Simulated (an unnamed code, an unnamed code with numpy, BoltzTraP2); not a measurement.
# Carriers in ZnO (zincite), part 2 of 3

Aim: where do the bands of ZnO (zincite) have their extrema, how heavy are electrons and holes, and what Seebeck coefficient follows?

unnamed code; DFT PBE, scalar-relativistic, plane waves, PAW.

So far, gap on the ground-state mesh (eV): step 2 (a first look on a coarse mesh) 0.803; step 3 (relaxing the atoms, k-mesh 9×9×6, smearing width 0.02 eV) 0.804.

### Step 4. Bands over the whole zone

A mesh of 24×24×12 points at fixed density shows where the extrema lie and feeds the interpolation.

File input.yaml:

```yaml
crystal:
  lattice:
    - [3.2493078425, 0.0, 0.0]
    - [-1.6246539213, 2.8139831364, 0.0]
    - [0.0, 0.0, 5.205709]
  atoms:
    - { symbol: Zn, position: [0.3333333333, 0.6666666667, 0.4989844651] }
    - { symbol: Zn, position: [0.6666666667, 0.3333333333, -0.0010155349] }
    - { symbol: O, position: [0.6666666667, 0.3333333333, 0.3800255349] }
    - { symbol: O, position: [0.3333333333, 0.6666666667, 0.8800255349] }
kpoints:
  mp_grid: { grid: [9, 9, 6] }
  band_path:
    path:
      - [[0.0, 0.0, 0.0], [0.5, 0.0, 0.0], [0.33333333, 0.33333333, 0.0], [0.0, 0.0, 0.0], [0.0, 0.0, 0.5], [0.5, 0.0, 0.5], [0.33333333, 0.33333333, 0.5], [0.0, 0.0, 0.5]]
      - [[0.5, 0.0, 0.5], [0.5, 0.0, 0.0]]
      - [[0.33333333, 0.33333333, 0.5], [0.33333333, 0.33333333, 0.0]]
    npoints: 8
hamiltonian:
  xc: pbe
scf:
  occupations: { method: gaussian, width: 0.01 }
  n_extra_bands: 10
output:
  eigenvalues: true
  boltztrap: { nscf_kmesh: [24, 24, 12] }
checkpoint:
  read: start.run
  write: ck
  compress: false
  write_wavefunctions: false
  write_every: 100000
```

On the command line:

```sh
> dft run input.yaml --threads 4 --pin off --max-ram 9216MiB --backend cpu --events-out ev --progress --plain --runs-dir out
```

Numbers of over 12 decimals in the logs are rounded to 6 here.

Output:

```text
Warning: checkpoint.read: basis.xc_grid differs: saved 2, current 1 (points along each axis for each point of the dense box; where the key is left out runs that use forces, runs that use the stress, dielectric runs by a finite field, finite-displacement phonons, runs of phonons.displacement_patterns under a GGA or a meta-GGA, phonons by method: dfpt, dielectric runs by the response, runs on support functions, runs on [...]
[...]
Crystal: 4 atoms, lattice volume = 47.598 Å³
Basis set: ecut = 420 eV, 941 PW (Γ)
Bands: 28, of which v1, the nominal top of the filled ones, is band 18 counted from 1 (17 counted from 0)
Symmetry: 12 space group operations
[...]
k-points: 48 of 486 (time reversal used)
[...]
SCF iter   2: F=-7773.667299 eV  HF=-7773.667299 eV  |F-HF|=3.61e-9  |Δ(HF+E_count)|=   3.41e-8  Δρ=4.63e-6  dr2=2.63e-9  ethr=2.74e-11  ⟨swp⟩=3.9  Hψ=3868  notcnv=0
SCF 1 converged in 2 iterations: F = -7773.667299 eV  dr2 = 2.63e-9
[...]
NSCF: frozen V_eff on 75 k-points
[...]
SCF converged after 2 iterations
Free energy (F): -7773.667299 eV
[...]
Internal energy: -7773.667299 eV  (E = F + TS)
E sigma→0 (E₀):  -7773.667299 eV
Fermi energy:    7.626802 eV
[...]
--- Band table (eV; the first three rows and the last of 48) ---
  k-point 0: bands = [... 14 lower, 6.4320, 7.1373, 7.2250, 7.2250, 8.0285, 12.4426, 15.4797, 20.0965, ... 6 higher]
  k-point 1: bands = [... 14 lower, 6.4862, 6.5855, 7.1726, 7.1726, 8.6720, 12.2118, 15.6858, 20.0991, ... 6 higher]
  k-point 2: bands = [... 14 lower, 6.6337, 6.6337, 7.0305, 7.0305, 9.6769, 11.5851, 16.3014, 18.7690, ... 6 higher]
  k-point 47: bands = [... 14 lower, 4.5278, 4.5278, 6.0041, 6.0041, 15.2475, 15.2475, 15.2611, 15.2611, ... 6 higher]
```

It took 12 s on 4 threads of Arm Neoverse V2, shared host; peak memory 0.48 GiB.

This step gave:

```yaml
free_energy: -7773.6673 eV
gap_on_the_ground_state_mesh: 0.8036 eV
direct_gap_on_the_ground_state_mesh: 0.8036 eV
```

The electronic bands at the labelled points (eV, zero at the Fermi level of the run; v1 is the highest filled band, c1 the lowest empty one):

| point | v4 | v3 | v2 | v1 | c1 | c2 |
| --- | --- | --- | --- | --- | --- | --- |
| Γ | -1.20 | -0.49 | -0.40 | -0.40 | 0.40 | 4.82 |
| halfway | -2.12 | -1.90 | -0.91 | -0.80 | 2.87 | 6.63 |
| M | -3.22 | -2.67 | -1.67 | -1.25 | 5.39 | 6.47 |
| halfway | -3.57 | -2.78 | -1.93 | -1.61 | 6.06 | 7.07 |
| K | -3.93 | -2.31 | -2.31 | -2.14 | 7.29 | 7.29 |
| halfway | -2.69 | -2.12 | -1.06 | -1.02 | 3.44 | 7.03 |
| Γ | -1.20 | -0.49 | -0.40 | -0.40 | 0.40 | 4.82 |
| halfway | -1.08 | -1.08 | -0.52 | -0.52 | 1.54 | 4.31 |
| A | -0.79 | -0.79 | -0.79 | -0.79 | 3.07 | 3.07 |
| halfway | -1.70 | -1.70 | -1.34 | -1.34 | 4.39 | 4.39 |
| L | -1.92 | -1.92 | -1.75 | -1.75 | 5.34 | 5.34 |
| halfway | -2.54 | -2.54 | -1.65 | -1.65 | 6.11 | 6.11 |
| H | -3.10 | -3.10 | -1.62 | -1.62 | 7.62 | 7.62 |
| halfway | -1.79 | -1.79 | -1.60 | -1.60 | 4.78 | 4.78 |
| A | -0.79 | -0.79 | -0.79 | -0.79 | 3.07 | 3.07 |
| jump to L | -1.92 | -1.92 | -1.75 | -1.75 | 5.34 | 5.34 |
| halfway | -2.63 | -2.44 | -1.52 | -1.44 | 5.11 | 6.12 |
| M | -3.22 | -2.67 | -1.67 | -1.25 | 5.39 | 6.47 |
| jump to H | -3.10 | -3.10 | -1.62 | -1.62 | 7.62 | 7.62 |
| halfway | -3.81 | -2.43 | -1.96 | -1.96 | 7.39 | 7.39 |
| K | -3.93 | -2.31 | -2.31 | -2.14 | 7.29 | 7.29 |

On this path the gap is direct, 0.80 eV, with the valence top at Γ and the conduction bottom at Γ.

### Step 5. Effective masses

The curvature is taken from levels at small steps around each extremum, in 13 directions and at two step lengths.

input.yaml, the sections that differ from step 4:

```yaml
kpoints:
  mp_grid: { grid: [9, 9, 6] }
output:
  eigenvalues: true
  eigenstates:
    kpoints:
      - [0.0, 0.0, 0.0]
      - [0.004137147, -0.002068574, 0.0]
      - [0.0, 0.003582875, 0.0]
      - [0.0, 0.0, 0.006628115]
      - [0.002925405, 0.001070772, 0.0]
      - [0.002925405, -0.003996177, 0.0]
      - [0.002925405, -0.001462702, 0.004686785]
      - [0.002925405, -0.001462702, -0.004686785]
      [... 98 more points cut here ...]
# crystal, hamiltonian, scf, checkpoint: as in step 4
```

Output:

```text
[...]
Crystal: 4 atoms, lattice volume = 47.598 Å³
Basis set: ecut = 420 eV, 941 PW (Γ)
Bands: 28, of which v1, the nominal top of the filled ones, is band 18 counted from 1 (17 counted from 0)
Symmetry: 12 space group operations
[...]
k-points: 48 of 486 (time reversal used)
[...]
SCF iter   2: F=-7773.667299 eV  HF=-7773.667299 eV  |F-HF|=3.61e-9  |Δ(HF+E_count)|=   3.41e-8  Δρ=4.63e-6  dr2=2.63e-9  ethr=2.74e-11  ⟨swp⟩=3.9  Hψ=3868  notcnv=0
SCF 1 converged in 2 iterations: F = -7773.667299 eV  dr2 = 2.63e-9
[...]
SCF converged after 2 iterations
Free energy (F): -7773.667299 eV
[...]
Internal energy: -7773.667299 eV  (E = F + TS)
E sigma→0 (E₀):  -7773.667299 eV
Fermi energy:    7.626802 eV
[...]
--- Band table (eV; the first three rows and the last of 48) ---
  k-point 0: bands = [... 14 lower, 6.4320, 7.1373, 7.2250, 7.2250, 8.0285, 12.4426, 15.4797, 20.0965, ... 6 higher]
  k-point 1: bands = [... 14 lower, 6.4862, 6.5855, 7.1726, 7.1726, 8.6720, 12.2118, 15.6858, 20.0991, ... 6 higher]
  k-point 2: bands = [... 14 lower, 6.6337, 6.6337, 7.0305, 7.0305, 9.6769, 11.5851, 16.3014, 18.7690, ... 6 higher]
  k-point 47: bands = [... 14 lower, 4.5278, 4.5278, 6.0041, 6.0041, 15.2475, 15.2475, 15.2611, 15.2611, ... 6 higher]
```

Elapsed: 4.4 s, on 4 threads; peak memory 0.37 GiB; 15 s of CPU time.

This step gave:

| Item | Value |
| --- | --- |
| gap | 0.8036 eV |
| least direct gap at the extrema | 0.8036 eV |

Principal masses from central differences at 0.008 and 0.03 1/Å; none where several bands meet, where no mass tensor could be fitted or where the gap at the point is too small for a parabola. Band extrema:

| band | point | k1 | k2 | k3 | valleys in the zone | degeneracy | E - E_VBM (eV) | direct gap there (eV) | m1 (m_e) | m2 (m_e) | m3 (m_e) | DOS mass of one valley (m_e) | conductivity mass (m_e) | non-parabolicity (1/eV) |
| --- | --- | --- | --- | --- | --- | --- | --- | --- | --- | --- | --- | --- | --- | --- |
| conduction | Γ | 0 | 0 | 0 | 1 | 1 | 0.8036 | 0.8036 | 0.145 | 0.145 | 0.148 | 0.146 | 0.146 | - |
| valence | Γ | 0 | 0 | 0 | 1 | 2 | 0 | 0.8036 | - | - | - | - | - | - |

Cartesian directions of the cell. Directional masses, by row:

| band | point | branch from the edge | offset from the edge (eV) | m along 100 (m_e) | m along 010 (m_e) | m along 001 (m_e) | m along 110 (m_e) | m along 101 (m_e) | m along 011 (m_e) | m along 111 (m_e) |
| --- | --- | --- | --- | --- | --- | --- | --- | --- | --- | --- |
| conduction | Γ | 1 | 0 | 0.145 | 0.145 | 0.148 | 0.145 | 0.146 | 0.146 | 0.146 |
| valence | Γ | 1 | 0 | 2.21 | 2.19 | 2.92 | 2.18 | 2.49 | 2.49 | 2.25 |
| valence | Γ | 2 | 0 | 0.161 | 0.161 | 2.92 | 0.161 | 0.307 | 0.307 | 0.236 |
| valence | Γ | 3 | 0.0877 | 2.24 | 2.24 | 0.163 | 2.24 | 0.304 | 0.304 | 0.429 |

Band alignment, in eV, zero at the valence-band maximum:

|  | energy (eV) |
| --- | --- |
| conduction Γ | 0.80 |
| valence Γ | 0.00 |
| valence Γ | 0.00 |
| valence Γ | -0.09 |

The refined gap is 0.804 eV, within a few meV of the value on the ground-state mesh.

### Step 6. Transport from the interpolated bands

Boltzmann transport with one relaxation time: doping only moves the chemical potential, and τ drops out of the Seebeck and Hall coefficients.

This step: DFT PBE, scalar-relativistic, plane waves, PAW (unnamed code with numpy post-processing).

Numbers from this step:

| Item | Value |
| --- | --- |
| hole density-of-states mass at 300 K | 2.97 m_e, all valleys |
| electron density-of-states mass at 300 K | 0.154 m_e, all valleys; rough where light |
| gap used | 0.8036 eV |

Rigid bands, constant relaxation time; rows that the mesh does not resolve are left out; y agrees with x. Transport, by row, the first 40 of 45 rows:

| T (K) | doping (cm^-3, + holes) | mu - E_VBM (eV) | S x (uV/K) | S z (uV/K) | sigma/tau x (1/(Ω m s)) | sigma/tau z (1/(Ω m s)) | kappa_e/tau x (W/(m K s)) | kappa_e/tau z (W/(m K s)) | S² sigma/tau x (W/(m K² s)) | S² sigma/tau z (W/(m K² s)) | R_H, B along z (cm³/C) | Lorenz number (1e-8 V²/K²) | conductivity mass (m_e) | minority/majority carriers | mean S with tau ~ 1/DOS (uV/K) |
| --- | --- | --- | --- | --- | --- | --- | --- | --- | --- | --- | --- | --- | --- | --- | --- |
| 300 | -1.00e21 | 1.97 | -10.1 | -10.6 | 5.98e19 | 6.25e19 | 4.39e14 | 4.56e14 | 6.05e9 | 7.04e9 | -0.00625 | 2.44 | 0.464 | 1.00e-34 | -2.1 |
| 300 | -3.00e20 | 1.47 | -16.4 | -16.3 | 2.47e19 | 2.54e19 | 1.81e14 | 1.85e14 | 6.65e9 | 6.73e9 | -0.0209 | 2.43 | 0.339 | 8.60e-26 | -2.6 |
| 300 | -1.00e20 | 1.185 | -28.7 | -28.4 | 1.07e19 | 1.10e19 | 7.70e13 | 7.97e13 | 8.82e9 | 8.87e9 | -0.0625 | 2.41 | 0.261 | 1.60e-20 | -9.5 |
| 300 | -3.00e19 | 0.9981 | -53.9 | -54.9 | 4.00e18 | 4.04e18 | 2.78e13 | 2.82e13 | 1.16e10 | 1.22e10 | -0.209 | 2.32 | 0.211 | 7.30e-17 | -23 |
| 300 | -1.00e19 | 0.9002 | -96.9 | -99.1 | 1.52e18 | 1.51e18 | 9.89e12 | 9.83e12 | 1.43e10 | 1.48e10 | -0.629 | 2.17 | 0.186 | 9.70e-15 | -64.3 |
| 300 | -1.00e18 | 0.7983 | -255.4 | -257 | 1.70e17 | 1.66e17 | 9.55e11 | 9.44e11 | 1.11e10 | 1.10e10 | -6.25 | 1.88 | 0.167 | 5.00e-12 | -210.9 |
| 300 | -1.00e17 | 0.7338 | -448.4 | -450.4 | 1.73e16 | 1.68e16 | 9.46e10 | 9.30e10 | 3.47e9 | 3.41e9 | -62.4 | 1.83 | 0.165 | 6.00e-10 | -401.7 |
| 300 | 1.00e17 | 0.185 | 830.3 | 848.6 | 1.63e15 | 1.02e15 | 9.13e9 | 6.48e9 | 1.13e9 | 7.34e8 | 123 | 1.92 | 1.97 | 6.20e-10 | 776.8 |
| 300 | 1.00e18 | 0.1254 | 631.9 | 650.2 | 1.63e16 | 1.02e16 | 9.13e10 | 6.48e10 | 6.52e9 | 4.31e9 | 12.3 | 1.92 | 1.97 | 6.10e-12 | 578.5 |
| 300 | 3.00e18 | 0.0969 | 537.4 | 555.7 | 4.90e16 | 3.06e16 | 2.74e11 | 1.94e11 | 1.41e10 | 9.45e9 | 4.09 | 1.93 | 1.97 | 6.80e-13 | 484 |
| 300 | 1.00e19 | 0.0653 | 434.1 | 452.5 | 1.63e17 | 1.02e17 | 9.15e11 | 6.50e11 | 3.07e10 | 2.09e10 | 1.22 | 1.93 | 1.98 | 6.00e-14 | 381 |
| 300 | 3.00e19 | 0.0356 | 340.9 | 359.3 | 4.87e17 | 3.06e17 | 2.76e12 | 1.96e12 | 5.66e10 | 3.96e10 | 0.4 | 1.95 | 1.98 | 6.30e-15 | 288.2 |
| 300 | 1.00e20 | 0 | 242 | 260.6 | 1.60e18 | 1.03e18 | 9.33e12 | 6.65e12 | 9.36e10 | 6.97e10 | 0.113 | 2 | 2 | 4.80e-16 | 190.9 |
| 300 | 3.00e20 | -0.0403 | 161 | 179.1 | 4.59e18 | 3.11e18 | 2.87e13 | 2.08e13 | 1.19e11 | 9.96e10 | 0.033 | 2.12 | 2.07 | 3.40e-17 | 112.7 |
| 300 | 1.00e21 | -0.1061 | 96.8 | 109.5 | 1.39e19 | 1.06e19 | 9.51e13 | 7.35e13 | 1.30e11 | 1.27e11 | 0.00825 | 2.29 | 2.2 | 7.90e-19 | 58.3 |
| 600 | -3.00e20 | 1.464 | -33.7 | -33.3 | 2.45e19 | 2.52e19 | 3.54e14 | 3.64e14 | 2.79e10 | 2.80e10 | -0.0209 | 2.41 | 0.341 | 6.90e-13 | -6.6 |
| 600 | -1.00e20 | 1.176 | -56.9 | -57.2 | 1.05e19 | 1.08e19 | 1.46e14 | 1.50e14 | 3.39e10 | 3.55e10 | -0.063 | 2.32 | 0.266 | 5.40e-10 | -19.5 |
| 600 | -3.00e19 | 0.9828 | -103.3 | -105 | 3.83e18 | 3.89e18 | 4.93e13 | 5.01e13 | 4.09e10 | 4.29e10 | -0.211 | 2.14 | 0.219 | 7.60e-8 | -54.9 |
| 600 | -1.00e19 | 0.8737 | -169 | -171.3 | 1.42e18 | 1.42e18 | 1.69e13 | 1.70e13 | 4.04e10 | 4.16e10 | -0.634 | 1.99 | 0.199 | 1.90e-6 | -118.9 |
| 600 | -3.00e18 | 0.7897 | -259.3 | -261.8 | 4.46e17 | 4.44e17 | 5.07e12 | 5.10e12 | 3.00e10 | 3.04e10 | -2.11 | 1.9 | 0.19 | 3.20e-5 | -207.5 |
| 600 | -1.00e18 | 0.7263 | -349.6 | -352.2 | 1.51e17 | 1.50e17 | 1.69e12 | 1.70e12 | 1.85e10 | 1.86e10 | -6.34 | 1.87 | 0.187 | 3.30e-4 | -296.9 |
| 600 | -1.00e17 | 0.6058 | -537.8 | -541.7 | 1.58e16 | 1.56e16 | 2.66e11 | 2.44e11 | 4.57e9 | 4.59e9 | -60.9 | 2.74 | - | 0.032 | -490 |
| 600 | 1.00e17 | 0.4285 | 480.9 | 387.2 | 2.01e15 | 1.61e15 | 7.45e11 | 6.94e11 | 4.65e8 | 2.42e8 | -70 | 64.5 | - | 0.033 | -734.9 |
| 600 | 1.00e18 | 0.3111 | 731.7 | 750.3 | 1.46e16 | 1.07e16 | 2.72e11 | 2.38e11 | 7.79e9 | 6.04e9 | 9.54 | 3.27 | 2.12 | 3.50e-4 | 256.6 |
| 600 | 3.00e18 | 0.2543 | 642.9 | 663.6 | 4.35e16 | 3.20e16 | 5.49e11 | 4.42e11 | 1.80e10 | 1.41e10 | 3.27 | 2.16 | 2.13 | 3.90e-5 | 523.4 |
| 600 | 1.00e19 | 0.1917 | 540 | 560.9 | 1.45e17 | 1.07e17 | 1.73e12 | 1.37e12 | 4.22e10 | 3.36e10 | 0.984 | 2.03 | 2.13 | 3.50e-6 | 474.5 |
| 600 | 3.00e19 | 0.1342 | 446 | 466.8 | 4.34e17 | 3.20e17 | 5.15e12 | 4.09e12 | 8.62e10 | 6.98e10 | 0.326 | 2.02 | 2.14 | 3.80e-7 | 385.6 |
| 600 | 1.00e20 | 0.0692 | 344.4 | 364.7 | 1.44e18 | 1.07e18 | 1.72e13 | 1.37e13 | 1.70e11 | 1.42e11 | 0.0964 | 2.03 | 2.14 | 3.20e-8 | 285.3 |
| 600 | 3.00e20 | 0.0049 | 255.5 | 274.6 | 4.24e18 | 3.23e18 | 5.15e13 | 4.13e13 | 2.77e11 | 2.44e11 | 0.031 | 2.05 | 2.17 | 3.10e-9 | 198.7 |
| 600 | 1.00e21 | -0.0815 | 168.5 | 183.8 | 1.36e19 | 1.10e19 | 1.70e14 | 1.41e14 | 3.85e11 | 3.71e11 | 0.00878 | 2.1 | 2.22 | 1.80e-10 | 119.7 |
| 900 | -3.00e20 | 1.454 | -50.7 | -50.3 | 2.43e19 | 2.50e19 | 5.15e14 | 5.31e14 | 6.23e10 | 6.33e10 | -0.0211 | 2.36 | 0.345 | 2.00e-8 | -11.5 |
| 900 | -1.00e20 | 1.161 | -84.2 | -84.6 | 1.02e19 | 1.05e19 | 2.05e14 | 2.10e14 | 7.25e10 | 7.54e10 | -0.0636 | 2.22 | 0.273 | 2.60e-6 | -33.1 |
| 900 | -3.00e19 | 0.9567 | -145.3 | -147 | 3.63e18 | 3.70e18 | 6.70e13 | 6.81e13 | 7.67e10 | 7.99e10 | -0.213 | 2.05 | 0.231 | 1.20e-4 | -86.6 |
| 900 | -1.00e19 | 0.8305 | -220.9 | -223.2 | 1.31e18 | 1.32e18 | 2.32e13 | 2.35e13 | 6.40e10 | 6.60e10 | -0.64 | 1.97 | 0.215 | 0.0018 | -161.4 |
| 900 | -3.00e18 | 0.7228 | -311.9 | -315 | 4.17e17 | 4.19e17 | 8.68e12 | 8.49e12 | 4.06e10 | 4.16e10 | -2.08 | 2.29 | 0.207 | 0.024 | -254.9 |
| 900 | -1.00e18 | 0.6453 | -372 | -378.5 | 1.67e17 | 1.67e17 | 7.10e12 | 6.42e12 | 2.31e10 | 2.39e10 | -5.16 | 4.58 | - | 0.17 | -333.4 |
| 900 | -1.00e17 | 0.5829 | -360.6 | -380.2 | 8.14e16 | 8.04e16 | 1.04e13 | 8.97e12 | 1.06e10 | 1.16e10 | -9.9 | 13.6 | - | 0.82 | -399.9 |
| 900 | 1.00e17 | 0.5672 | -333.7 | -360 | 6.92e16 | 6.79e16 | 1.18e13 | 1.02e13 | 7.70e9 | 8.80e9 | -11.2 | 18.2 | - | 0.82 | -416.6 |
| 900 | 1.00e18 | 0.5062 | -56.2 | -117.1 | 4.48e16 | 4.17e16 | 1.73e13 | 1.56e13 | 1.42e8 | 5.72e8 | -11.4 | 42.5 | - | 0.17 | -478 |
| 900 | 3.00e18 | 0.4334 | 425.5 | 387.8 | 5.32e16 | 4.51e16 | 1.49e13 | 1.46e13 | 9.62e9 | 6.78e9 | -1.61 | 32.6 | 1.72 | 0.026 | -519.7 |

Mean of the diagonal. The Seebeck coefficient by p-type doping:

| p-type doping (cm^-3) | 300 K (μV/K) | 600 K (μV/K) | 900 K (μV/K) |
| --- | --- | --- | --- |
| 1.0e17 | 836 | 450 | -342 |
| 1.0e18 | 638 | 738 | -76.5 |
| 3.0e18 | 544 | 650 | 413 |
| 1.0e19 | 440 | 547 | 573 |
| 3.0e19 | 347 | 453 | 510 |
| 1.0e20 | 248 | 351 | 411 |
| 3.0e20 | 167 | 262 | 319 |
| 1.0e21 | 101 | 174 | 223 |

The density of states by energy, zero at the valence-band maximum; read off at these points:

energy (eV), density of states (states/eV/cell) and a bar:
```
    -1.40       3.68 ##################
    -1.24       6.04 ##############################
    -1.20       5.50 ###########################
    -1.08       5.99 ##############################
    -1.00       4.98 #########################
    -0.80       3.75 ###################
    -0.60       2.56 #############
    -0.40       1.78 #########
    -0.20       1.12 ######
     0.00       0.05 
     0.20       0.00 
     0.40       0.00 
     0.60       0.00 
     0.80       0.00 
     1.00       0.01 
     1.20       0.03 
     1.40       0.05 
     1.60       0.06 
     1.80       0.08 
     2.00       0.09 
     2.20       0.11 #
```

The hot, lightly doped rows show conduction by both carriers. Its onset is set by the gap, which a semilocal level does not get right.

Settings: bands on 24×24×12 points, 2657 star functions (5 a point), sums on 135×135×72; no shift of the gap.

The thermal density-of-states mass of electrons, 0.15 mₑ, agrees with 0.15 mₑ from the curvature and the valley count.

[end of part 2 of 3]

[Launcher and loader lines and one remark on files are left out of these logs.]

[Logs are printed without paths, hosts, clocks, repeated set-up lines and the standing remarks that a program may print on its own settings, such as how far it seeks lower states.]

[Hosts, paths, dates, database ids (printed as entryN), source tags and the programs' standing remarks are cut or masked in the printed files.]
